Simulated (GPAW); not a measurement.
# S K edges of 7 compounds: what sets the onset?

Does the rising S K edge follow the band gap or the bond length? All spectra come from one set-up (GPAW, PBE, full core hole (charged cell), supercells with 5.5 to 7.2 Å between holes, Gaussian full width 0.9 eV up to 4 eV, rising linearly to 3.5 eV at 25 eV, without spin-orbit coupling).

The database entry behind the starting cell differs from later determinations by our own check (about 0.15 % long), so it need not match the best structure at ambient conditions.

## (1) The compounds, by rising edge

| crystal | nearest neighbours | gap on the mesh (eV) | own zero (eV) | rising edge (eV) | area from −2 to 6 eV about the zero | first maximum above the zero (eV) |
| --- | --- | --- | --- | --- | --- | --- |
| SrLi2SnS4 (I-42m) | 1 Sn at 2.37 Å and 2 Li at 2.47 Å | 2.68 | 2466.2 | 2466.0 | 6.7 | 0.3 |
| HfS2 (P-3m1) | 3 Hf at 2.54 Å | 1.19 | 2465.5 | 2466.2 | 6.0 | 1.1 |
| MoS2 (R3m) | 3 Mo at 2.39 Å | 0.92 | 2466.7 | 2466.5 | 7.1 | 0.6 |
| Na2S (Fm-3m) | 8 Na at 2.83 Å | 2.49 | 2465.4 | 2467.1 | 6.0 | 2.2 |
| CdS (Greenockite, P6_3mc) | 1 Cd at 2.53 Å and 3 Cd at 2.54 Å | 1.18 | 2465.4 | 2467.1 | 7.3 | 2.8 |
| Li2S (Fm-3m) | 8 Li at 2.46 Å | 3.38 | 2467.3 | 2468.4 | 7.7 | 1.8 |
| BeS (F-43m) | 4 Be at 2.10 Å | 3.20 | 2467.8 | 2469.2 | 7.0 | 3.9 |

The rising edge is where the scaled intensity first reaches 0.6 (total-energy differences plus the lowest empty eigenvalue of the charged cell, less 16.9 eV, the free-atom term for the hole's spin). Curves have a mean of 1 over their first 20 eV.

The spectra, energy from 2465.4 eV:

```tsv
E (eV)	SrLi2SnS4	HfS2	MoS2	Na2S	CdS	Li2S	BeS
-2.0	0.00	0.00	0.00	0.00	0.00	0.00	0.00
-0.5	0.00	0.02	0.00	0.00	0.00	0.00	0.00
1.0	1.54	0.82	0.72	0.18	0.16	0.00	0.00
2.5	0.53	1.00	1.98	0.85	1.96	0.18	0.03
4.0	1.34	1.86	1.16	1.86	1.62	1.35	0.85
5.5	1.02	1.01	0.03	1.18	1.38	1.87	1.62
7.0	1.21	1.21	0.38	0.47	1.22	1.52	1.44
8.5	1.33	1.25	0.95	0.72	0.72	1.51	1.28
10.0	0.89	1.48	1.07	1.65	0.56	0.82	1.22
11.5	0.82	0.87	1.21	1.27	0.69	0.76	0.85
13.0	0.94	0.62	1.12	0.94	1.17	1.46	1.00
14.5	0.96	0.82	0.89	1.21	1.22	1.06	0.90
16.0	0.94	0.91	0.76	1.02	0.98	0.63	1.00
17.5	0.94	0.93	0.68	0.91	0.79	0.58	0.91
19.0	0.88	0.94	0.91	0.93	0.69	0.64	0.79
20.5	0.82	0.94	1.14	0.85	0.76	0.69	0.62
22.0	0.82	0.82	1.14	0.66	0.97	0.73	0.52
23.5	0.85	0.75	1.05	0.50	1.17	0.83	0.56
25.0	0.93	0.80	0.92	0.43	1.25	0.93	0.57
26.5	1.03	0.84	0.80	0.56	1.19	0.88	0.61
28.0	1.06	0.85	0.80	0.83	1.09	0.76	0.64
29.5	1.02	0.98	0.85	1.03	1.09	0.78	0.62
```

## (2) Reading

The rising edge spans 3.2 eV, from SrLi2SnS4 (I-42m) to BeS (F-43m). Its correlation with the gap is moderate (r = +0.66, slope +0.77 eV per eV), and that with the nearest distance weak (r = -0.43). The zeros themselves follow the gap with a slope of +0.56 (r = +0.61). The curves also reach 0.6 at different heights above their zeros (-0.2 to 1.7 eV), depending on how much absorber p character the lowest empty bands hold. Predicting each rising edge from a line through the other rows misses by 0.9 eV on average, against 1.1 eV for the others' mean, so the gap is little or no better a guide than the mean. Farthest from the straight line in the gap is SrLi2SnS4 (I-42m) (-1.6 eV). With 7 compounds this is a sample, not a law.

 Lifetime broadening is put in by hand, and intensities beyond about 20 eV depend on it. Meshes are coarse enough for small ripples in SrLi2SnS4 (I-42m), HfS2 (P-3m1), MoS2 (R3m), Na2S (Fm-3m), CdS (Greenockite, P6_3mc), Li2S (Fm-3m) and BeS (F-43m). Some cells keep the holes under 6.5 Å apart, so shapes are probably not fully converged. MoS2 (R3m) has several inequivalent sites of the absorber; only the listed one is shown, while a measurement adds them all. The structures are entries of the Crystallography Open Database and the Materials Project (computed), used as given.

Wall times in the study that this comes from, which may hold more runs than are used here (GPAW, PBE), on shared hosts:

| run | formula | atoms | k-mesh | cutoff | spectrum's k-mesh | empty bands | core hole | hardware | runs | wall time |
| --- | --- | --- | --- | --- | --- | --- | --- | --- | --- | --- |
| SCF | HfS2 | 3 to 12 | 3×3×3 to 8×8×4 | 430 eV | – | – | – | 4 MPI ranks of Intel Xeon Platinum 8259CL at 2.50GHz (Skylake/Cascade Lake) | 2 | 17 to 59 s each |
| core-level spectrum | HfS2 | 12 | 3×3×3 | 430 eV | 3×3×3 | 188 | FCH | 4 MPI ranks of Intel Xeon Platinum 8259CL at 2.50GHz (Skylake/Cascade Lake) | 1 | 4.1 min |
| SCF | Li2S; Na2S | 3 to 18 | 3×3×3 to 8×8×8 | 500 eV | – | – | – | 4 MPI ranks of Arm Neoverse V2 | 4 | 3.6 to 15 s each |
| core-level spectrum | Li2S; Na2S | 12 to 18 | 3×3×3 | 500 eV | 3×3×3 to 4×4×4 | 167 to 169 | FCH | 4 MPI ranks of Arm Neoverse V2 | 2 | 1.8 min each |
| SCF | BeS | 2 to 16 | 3×3×3 to 9×9×9 | 430 eV | – | – | – | 4 MPI ranks of Intel Xeon 6975P-C (Granite Rapids) | 2 | 5.1 to 14 s each |
| core-level spectrum | BeS | 16 | 3×3×3 | 430 eV | 4×4×4 | 138 | FCH | 4 MPI ranks of Intel Xeon 6975P-C (Granite Rapids) | 1 | 90 s |
| SCF | SrLi2SnS4; CdS | 4 to 12 | 3×3×3 to 7×7×4 | 430 eV to 500 eV | – | – | – | 4 MPI ranks of Intel Xeon Platinum 8488C (Sapphire Rapids) | 4 | 11 to 31 s each |
| core-level spectrum | SrLi2SnS4; CdS | 8 to 12 | 3×3×3 | 430 eV to 500 eV | 4×4×4 | 107 to 182 | FCH | 4 MPI ranks of Intel Xeon Platinum 8488C (Sapphire Rapids) | 2 | 43 s to 4.1 min each |
| SCF | MoS2 | 3 to 9 | 4×4×3 to 9×9×9 | 430 eV | – | – | – | 4 MPI ranks of Intel Xeon Platinum 8581C at 2.30GHz (Emerald Rapids) | 6 | 18 to 31 s each |
| core-level spectrum | MoS2 | 9 | 4×4×3 | 430 eV | 5×5×4 | 113 | FCH | 4 MPI ranks of Intel Xeon Platinum 8581C at 2.30GHz (Emerald Rapids) | 1 | 80 s |

[Logs are printed without paths, hosts, clocks, repeated set-up lines and the standing remarks that a program may print on its own settings, such as how far it seeks lower states.]

[Hosts, paths, dates, database ids (printed as entryN), source tags and the programs' standing remarks are cut or masked in the printed files.]
